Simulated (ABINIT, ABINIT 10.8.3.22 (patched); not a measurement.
# A GW run on Na2H6Pt (Fm-3m) in ABINIT, with inputs changed

Aim: change inputs of a GW run on Na2H6Pt (Fm-3m) and see what moves.

Main program and level: ABINIT 10.8.3.22 (patched build); PBEsol and many-body steps on it, plane waves.

## (1) The starting structure

The structure is cubic, space group Fm-3m (No. 225). Conventional cell: a = 7.259 Å, b = 7.259 Å, c = 7.259 Å, α = 90.00°, β = 90.00°, γ = 90.00°. Nearest to Na lie 12 H at 2.57 Å. Nearest to H lie 1 Pt at 1.64 Å and 4 H at 2.32 Å and 4 Na at 2.57 Å. Nearest to Pt lie 6 H at 1.64 Å. Farther neighbours are not listed.

The cell and positions are those that the Materials Project relaxed with its own functionals (PBE, PBE+U or r2SCAN), kept fixed. Spin-orbit coupling is left out unless a step names it.

## (2) Screening, 2×2×2 mesh, 93 bands, screening to 122.5 eV

This step: ABINIT 10.8.3.22 (patched build); RPA screening on PBEsol, plane waves, norm-conserving pseudopotentials.

The RPA dielectric matrix is built and inverted for each q.

File run.abi:

```
acell 3*1.0 Angstrom
rprim 
  0.000000000000 3.629315950000 3.629315950000
  3.629315950000 0.000000000000 3.629315950000
  3.629315950000 3.629315950000 0.000000000000
ntypat 3
znucl 11 1 78
natom 9
typat 1 1 2 2 2 2 2 2 3
xred 
  0.750000000000 0.750000000000 0.750000000000
  0.250000000000 0.250000000000 0.250000000000
  0.774464350000 0.774464350000 0.225535650000
  0.225535650000 0.774464350000 0.225535650000
  0.774464350000 0.225535650000 0.225535650000
  0.225535650000 0.225535650000 0.774464350000
  0.774464350000 0.225535650000 0.774464350000
  0.225535650000 0.774464350000 0.774464350000
  0.000000000000 0.000000000000 0.000000000000
pp_dirpath "pseudos"
pseudos "Na.upf, H.upf, Pt.upf"
ecut 38
ngkpt 2 2 2
nshiftk 1
shiftk 0 0 0
kptopt 1
chksymbreak 0
istwfk *1
occopt 1
irdwfk 1
optdriver 3
nband 93
ecuteps 4.5
inclvkb 2
awtr 1
symchi 1
indata_prefix "in"
outdata_prefix "out"
tmpdata_prefix "tmp"
```

Started as:

```bash
> abinit run.abi > log
```

What it wrote:

```text
.Version 10.8.3.22 of ABINIT. v10.8.2 released Aug 2026.

 Symmetries : space group Fm -3 m (#225); Bravais cF (face-center cubic)
[... echo of the input left out ...]
== DATASET  1 ==================================================================
-   mpi_nproc: 1, omp_nthreads: -1 (-1 if OMP is not activated)

--- !DatasetInfo
iteration_state: {dtset: 1, }
dimensions: {natom: 9, nkpt: 3, mband: 93, nsppol: 1, nspinor: 1, nspden: 1, mpw: 7239, }
cutoff_energies: {ecut:  38.0, pawecutdg:  -1.0, }
electrons: {nelect:   4.20000000E+01, charge:   0.00000000E+00, occopt:   1.00000000E+00, tsmear:   1.00000000E-02, }

 SCREENING: Calculation of the susceptibility and dielectric matrices

 Based on a program developped by R.W. Godby, V. Olevano, G. Onida, and L. Reining.
 Incorporated in ABINIT by V. Olevano, G.-M. Rignanese, and M. Torrent.
.Using double precision arithmetic ; gwpc =  8

[... cell and pseudopotentials left out ...]
--------------------------------------------------------------------------------

 ==== K-mesh for the wavefunctions ====
 Number of points in the irreducible wedge :     3
[... list of points left out ...]
 Together with 48 symmetry operations and time-reversal symmetry
 yields     8 points in the full Brillouin Zone.

 ==== Q-mesh for the screening function ====
 Number of points in the irreducible wedge :     3
[... list of points left out ...]
 Together with 48 symmetry operations and time-reversal symmetry
 yields     8 points in the full Brillouin Zone.

 setmesh: FFT mesh size selected  =    36x   36x   36
          total number of points  =        46656

 vcoul_init : cutoff-mode = AUXILIARY_FUNCTION
 q-points for optical limit:   1
     1)      0.000010    0.000020    0.000030

- screening: taking advantage of time-reversal symmetry
- Maximum band index for partially occupied states nbvw = 21
- Remaining bands to be divided among processors   nbcw = 72
- Number of bands treated by each node ~72

 Number of electrons calculated from density =   42.0000; Expected =   42.0000
 average of density, n =  0.065095
 r_s =    1.5421
 omega_plasma =   24.6110 [eV]

 calculating chi0 at frequencies [eV] :
  1    0.000000E+00    0.000000E+00
  2    0.000000E+00    2.461103E+01

--------------------------------------------------------------------------------
  q-point number  1        q = ( 0.000000, 0.000000, 0.000000) [r.l.u.]
--------------------------------------------------------------------------------
[... chi0 elements left out ...]
 For q-point:  0.000010 0.000020 0.000030
  dielectric constant =   3.9094
  dielectric constant without local fields =   4.8767

  Average fulfillment of the sum rule on Im[epsilon] for q-point    1 :     46.47  [%]
[... wings left out ...]
  q-point number  2        q = ( 0.500000, 0.000000, 0.000000) [r.l.u.]
--------------------------------------------------------------------------------
[... chi0 elements left out ...]
  Average fulfillment of the sum rule on Im[epsilon] for q-point    2 :     53.09  [%]

 [... 1 further q-points ...]
```

Elapsed: 37 s, on 1 MPI rank of Arm Neoverse V1, shared host; peak memory 0.43 GiB.

This step gave:

```
ε∞ with local fields, on this mesh, along the program's q direction : 3.909
the same without local fields                                       : 4.877
plasma frequency                                                    : 24.61 eV
plane waves in the screening matrix                                 : 283
```

Local fields lower ε∞ by 20 %. On a Γ-centred mesh this coarse the value itself is usually too large, while a short band sum pulls it down.

## (3) Base

The self-energy is evaluated for the states that the input lists, and the levels follow from it, in one-shot runs by the linearised quasiparticle equation.

This step: G0W0 on PBEsol, plane waves, norm-conserving pseudopotentials.

Changes to run.abi since step 2:

```diff
@@ -30,8 +30,19 @@
 irdwfk 1
-optdriver 3
+optdriver 4
 nband 93
+gwcalctyp 0
+ecutsigx 38
+symsigma 1
+nkptgw 3
+kptgw 
+  0.5000000000 0.0000000000 0.0000000000
+  0.5000000000 0.5000000000 0.0000000000
+  0.0000000000 0.0000000000 0.0000000000
+bdgw 
+  20 23
+  20 23
+  19 24
 ecuteps 4.5
-inclvkb 2
-awtr 1
-symchi 1
+irdscr 1
+ppmodel 1
 indata_prefix "in"
```

Started as:

```bash
> abinit run.abi > log
```

What it wrote:

```text
.Version 10.8.3.22 of ABINIT. v10.8.2 released Aug 2026.

 Symmetries : space group Fm -3 m (#225); Bravais cF (face-center cubic)
[... echo of the input left out ...]
== DATASET  1 ==================================================================
-   mpi_nproc: 1, omp_nthreads: -1 (-1 if OMP is not activated)

--- !DatasetInfo
iteration_state: {dtset: 1, }
dimensions: {natom: 9, nkpt: 3, mband: 93, nsppol: 1, nspinor: 1, nspden: 1, mpw: 7239, }
cutoff_energies: {ecut:  38.0, pawecutdg:  -1.0, }
electrons: {nelect:   4.20000000E+01, charge:   0.00000000E+00, occopt:   1.00000000E+00, tsmear:   1.00000000E-02, }

 SIGMA: Calculation of the GW corrections

 Based on a program developped by R.W. Godby, V. Olevano, G. Onida, and L. Reining.
 Incorporated in ABINIT by V. Olevano, G.-M. Rignanese, and M. Torrent.
.Using double precision arithmetic ; gwpc =  8

[... cell and pseudopotentials left out ...]
--------------------------------------------------------------------------------

 ==== K-mesh for the wavefunctions ====
 Number of points in the irreducible wedge :     3
[... list of points left out ...]
 Together with 48 symmetry operations and time-reversal symmetry
 yields     8 points in the full Brillouin Zone.

 ==== Q-mesh for screening function ====
 Number of points in the irreducible wedge :     3
[... list of points left out ...]
 Together with 48 symmetry operations and time-reversal symmetry
 yields     8 points in the full Brillouin Zone.

 vcoul_init : cutoff-mode = AUXILIARY_FUNCTION
 q-points for optical limit:   1
     1)      0.000010    0.000020    0.000030
 setmesh: FFT mesh size selected  =    54x   54x   54
          total number of points  =       157464

 Number of electrons calculated from density =   42.0000; Expected =   42.0000
 average of density, n =  0.065095
 r_s =    1.5421
 omega_plasma =   24.6110 [eV]

 === KS Band Gaps ===
  >>>> For spin  1
   Minimum direct gap =   4.2302 [eV], located at k-point      :   0.5000  0.5000  0.0000
   Fundamental gap    =   3.4770 [eV], Top of valence bands at :   0.5000  0.0000  0.0000
                                       Bottom of conduction at :   0.5000  0.5000  0.0000
 SIGMA fundamental parameters:
 PLASMON POLE MODEL  1
 number of plane-waves for SigmaX                 7239
 number of plane-waves for SigmaC and W            283
 number of plane-waves for wavefunctions          7239
 number of bands                                    93
 number of independent spin polarizations            1
 number of spinorial components                      1
 number of k-points in IBZ                           3
 number of q-points in IBZ                           3
 number of symmetry operations                      48
 number of k-points in BZ                            8
 number of q-points in BZ                            8
 number of frequencies for dSigma/dE                 9
 frequency step for dSigma/dE [eV]                0.25
 number of omega for Sigma on real axis              0
 max omega for Sigma on real axis  [eV]           0.00
 zcut for avoiding poles [eV]                     0.10

 EPSILON^-1 parameters (SCR file):
 dimension of the eps^-1 matrix on file            283
 dimension of the eps^-1 matrix used               283
 number of plane-waves for wavefunctions          7239
 number of bands                                    93
 number of q-points in IBZ                           3
 number of frequencies                               2
 number of real frequencies                          1
 number of imag frequencies                          1

 matrix elements of self-energy operator (all in [eV])

 Perturbative Calculation

--- !SelfEnergy_ee
iteration_state: {dtset: 1, }
kpoint     : [   0.500,    0.000,    0.000, ]
spin       : 1
KS_gap     :    5.764
QP_gap     :    8.170
Delta_QP_KS:    2.406
data: !SigmaeeData |
     Band     E0 <VxcDFT>   SigX SigC(E0)      Z dSigC/dE  Sig(E)    E-E0       E
       20   0.376 -12.057 -15.082   1.990   0.818  -0.222 -12.904  -0.848  -0.471
       21   0.376 -12.057 -15.082   1.990   0.818  -0.222 -12.904  -0.848  -0.471
       22   6.140 -13.082  -8.609  -2.597   0.830  -0.204 -11.524   1.558   7.698
       23   6.140 -13.082  -8.609  -2.597   0.830  -0.204 -11.524   1.558   7.698

--- !SelfEnergy_ee
iteration_state: {dtset: 1, }
kpoint     : [   0.500,    0.500,    0.000, ]
spin       : 1
KS_gap     :    4.230
QP_gap     :    6.503
Delta_QP_KS:    2.272
data: !SigmaeeData |
     Band     E0 <VxcDFT>   SigX SigC(E0)      Z dSigC/dE  Sig(E)    E-E0       E
       20  -0.377 -11.502 -14.676   2.023   0.817  -0.224 -12.443  -0.941  -1.318
       21  -0.377 -11.502 -14.676   2.023   0.817  -0.224 -12.443  -0.941  -1.318
[...]
--- !SelfEnergy_ee
iteration_state: {dtset: 1, }
kpoint     : [   0.000,    0.000,    0.000, ]
spin       : 1
KS_gap     :    6.027
QP_gap     :    8.151
Delta_QP_KS:    2.124
data: !SigmaeeData |
     Band     E0 <VxcDFT>   SigX SigC(E0)      Z dSigC/dE  Sig(E)    E-E0       E
[...]
22   6.208  -9.104  -4.455  -3.180   0.846  -0.182  -7.861   1.243   7.451
       23   7.740 -14.734  -9.766  -2.745   0.820  -0.219 -12.911   1.823   9.563
       24   7.740 -14.734  -9.766  -2.745   0.820  -0.219 -12.911   1.823   9.563

 New Fermi energy :        8.660341E-02 Ha ,    2.356599E+00 eV

 === QP Band Gaps ===
  >>>> For spin  1
   Minimum direct gap =   6.5026 [eV], located at k-point      :   0.5000  0.5000  0.0000
   Fundamental gap    =   5.6562 [eV], Top of valence bands at :   0.5000  0.0000  0.0000
                                       Bottom of conduction at :   0.5000  0.5000  0.0000

== END DATASET(S) ==============================================================
================================================================================

 -outvars: echo values of variables after computation  --------
           etotal      0.0000000000E+00
            nband          93
             nkpt           3
          spgroup         225
 [... the other variables as echoed above ...]

 Calculation completed.
```

It took 26 s on 1 MPI rank; peak memory 0.35 GiB.

This step gave:

* G0W0 gap on the points computed: 5.656 eV
* starting gap on the mesh: 3.477 eV
* k of the valence top: 0.5, 0, 0
* k of the conduction bottom: 0.5, 0.5, 0
* Z at the valence top: 0.818
* Z at the conduction bottom: 0.838
* least direct G0W0 gap on the computed points: 6.503 eV

The gap on the mesh goes from 3.48 eV to 5.66 eV, a correction of +2.18 eV.

## (4) Coulomb singularity

Changes to run.abi since step 3:

```diff
@@ -47,2 +47,3 @@
 ppmodel 1
+gw_icutcoul 3
 indata_prefix "in"
```

Started as:

```bash
> abinit run.abi > log
```

What it wrote:

```text
.Version 10.8.3.22 of ABINIT. v10.8.2 released Aug 2026.

 Symmetries : space group Fm -3 m (#225); Bravais cF (face-center cubic)
[... echo of the input left out ...]
== DATASET  1 ==================================================================
-   mpi_nproc: 1, omp_nthreads: -1 (-1 if OMP is not activated)

--- !DatasetInfo
iteration_state: {dtset: 1, }
dimensions: {natom: 9, nkpt: 3, mband: 93, nsppol: 1, nspinor: 1, nspden: 1, mpw: 7239, }
cutoff_energies: {ecut:  38.0, pawecutdg:  -1.0, }
electrons: {nelect:   4.20000000E+01, charge:   0.00000000E+00, occopt:   1.00000000E+00, tsmear:   1.00000000E-02, }

 SIGMA: Calculation of the GW corrections

 Based on a program developped by R.W. Godby, V. Olevano, G. Onida, and L. Reining.
 Incorporated in ABINIT by V. Olevano, G.-M. Rignanese, and M. Torrent.
.Using double precision arithmetic ; gwpc =  8

[... cell and pseudopotentials left out ...]
--------------------------------------------------------------------------------

 ==== K-mesh for the wavefunctions ====
 Number of points in the irreducible wedge :     3
[... list of points left out ...]
 Together with 48 symmetry operations and time-reversal symmetry
 yields     8 points in the full Brillouin Zone.

 ==== Q-mesh for screening function ====
 Number of points in the irreducible wedge :     3
[... list of points left out ...]
 Together with 48 symmetry operations and time-reversal symmetry
 yields     8 points in the full Brillouin Zone.

 vcoul_init : cutoff-mode = CRYSTAL
 q-points for optical limit:   1
     1)      0.000010    0.000020    0.000030
 setmesh: FFT mesh size selected  =    54x   54x   54
          total number of points  =       157464

 Number of electrons calculated from density =   42.0000; Expected =   42.0000
[...]
Perturbative Calculation

--- !SelfEnergy_ee
iteration_state: {dtset: 1, }
kpoint     : [   0.500,    0.000,    0.000, ]
spin       : 1
KS_gap     :    5.764
QP_gap     :    8.156
Delta_QP_KS:    2.392
data: !SigmaeeData |
     Band     E0 <VxcDFT>   SigX SigC(E0)      Z dSigC/dE  Sig(E)    E-E0       E
       20   0.376 -12.057 -14.998   1.958   0.820  -0.220 -12.862  -0.806  -0.429
       21   0.376 -12.057 -14.998   1.958   0.820  -0.220 -12.862  -0.806  -0.429
       22   6.140 -13.082  -8.609  -2.565   0.831  -0.203 -11.496   1.586   7.727
[...]
--- !SelfEnergy_ee
iteration_state: {dtset: 1, }
kpoint     : [   0.500,    0.500,    0.000, ]
spin       : 1
KS_gap     :    4.230
QP_gap     :    6.489
Delta_QP_KS:    2.259
data: !SigmaeeData |
     Band     E0 <VxcDFT>   SigX SigC(E0)      Z dSigC/dE  Sig(E)    E-E0       E
[...]
--- !SelfEnergy_ee
iteration_state: {dtset: 1, }
kpoint     : [   0.000,    0.000,    0.000, ]
spin       : 1
KS_gap     :    6.027
QP_gap     :    8.137
Delta_QP_KS:    2.110
data: !SigmaeeData |
     Band     E0 <VxcDFT>   SigX SigC(E0)      Z dSigC/dE  Sig(E)    E-E0       E
[...]
23   7.740 -14.734  -9.766  -2.714   0.821  -0.217 -12.883   1.851   9.591
       24   7.740 -14.734  -9.766  -2.714   0.821  -0.217 -12.883   1.851   9.591

 New Fermi energy :        8.790185E-02 Ha ,    2.391931E+00 eV

 === QP Band Gaps ===
  >>>> For spin  1
   Minimum direct gap =   6.4889 [eV], located at k-point      :   0.5000  0.5000  0.0000
   Fundamental gap    =   5.6423 [eV], Top of valence bands at :   0.5000  0.0000  0.0000
                                       Bottom of conduction at :   0.5000  0.5000  0.0000

== END DATASET(S) ==============================================================
================================================================================

 -outvars: echo values of variables after computation  --------
           etotal      0.0000000000E+00
            nband          93
             nkpt           3
          spgroup         225
 [... the other variables as echoed above ...]

 Calculation completed.
```

It took 25 s on 1 MPI rank; peak memory 0.35 GiB.

Numbers from this step:

```yaml
g0w0_gap_on_the_points_computed: 5.642 eV
starting_gap_on_the_mesh: 3.477 eV
k_of_the_valence_top: 0.5, 0, 0
k_of_the_conduction_bottom: 0.5, 0.5, 0
z_at_the_valence_top: 0.82
z_at_the_conduction_bottom: 0.84
least_direct_g0w0_gap_on_the_computed_points: 6.489 eV
```

Against G0W0 in ABINIT (2×2×2 mesh, 93 bands, screening to 122.5 eV, Godby-Needs plasmon pole), the gap moves by −0.014 eV.

## (5) Side by side

Times are wall times on 1 MPI rank of Arm Neoverse V1, shared host, good to a factor of about two. A run's time includes the screening step that it read.

```csv
run,mesh,bands,screening cutoff (eV),DFT gap (eV),gap on the mesh (eV),direct (eV),ε∞ used,time
base,2×2×2,93,122.5,3.477,5.656,6.503,3.91,63 s
Coulomb singularity,2×2×2,93,122.5,3.477,5.642,6.489,3.91,63 s
```

## (6) Results

```json
{
 "base": "5.656 eV",
 "Coulomb singularity": "5.642 eV",
 "known limits": "not at the basis limit; no spin polarisation; d states lean on the start; no spin-orbit coupling; coarse k mesh"
}
```

In words: Coulomb singularity: −0.014 eV against base (keys changed: gw_icutcoul). Bands and cutoff are finite, so the gap is not at the basis limit. The miss can reach some tenths of an eV and take either sign; the mesh is an error of its own. The 2×2×2 mesh is coarse for this cell, which bears on the long-range parts of exchange and screening. The runs have no spin polarisation. For a closed low-spin shell that is the natural state; where a d or f shell is open it is a constraint, and the gap is then not the crystal's own. With d states at the gap, one-shot GW leans hard on its start. The many-body steps are scalar-relativistic: spin-orbit coupling is not in them.

[Paths, hosts, dates, memory and timing lines, banners, echoed tables and standing remarks are left out of the program output.]

[Logs are printed without paths, hosts, clocks, repeated set-up lines and the standing remarks that a program may print on its own settings, such as how far it seeks lower states.]

[Runs of the session that timed out or met a known fault of the program may be left out.]

[Hosts, paths, dates, database ids (printed as entryN), source tags and the programs' standing remarks are cut or masked in the printed files.]

[G0W0 gaps are taken among the corrected bands and points alone; a level outside them can change the order at an edge.]

[Where the unnamed code stands beside ABINIT at settings called matched, ABINIT's density can come from a denser mesh and the files from another edition; pairs whose starting gaps differed by over 0.03 eV were left out, so agreement reads better than it is.]
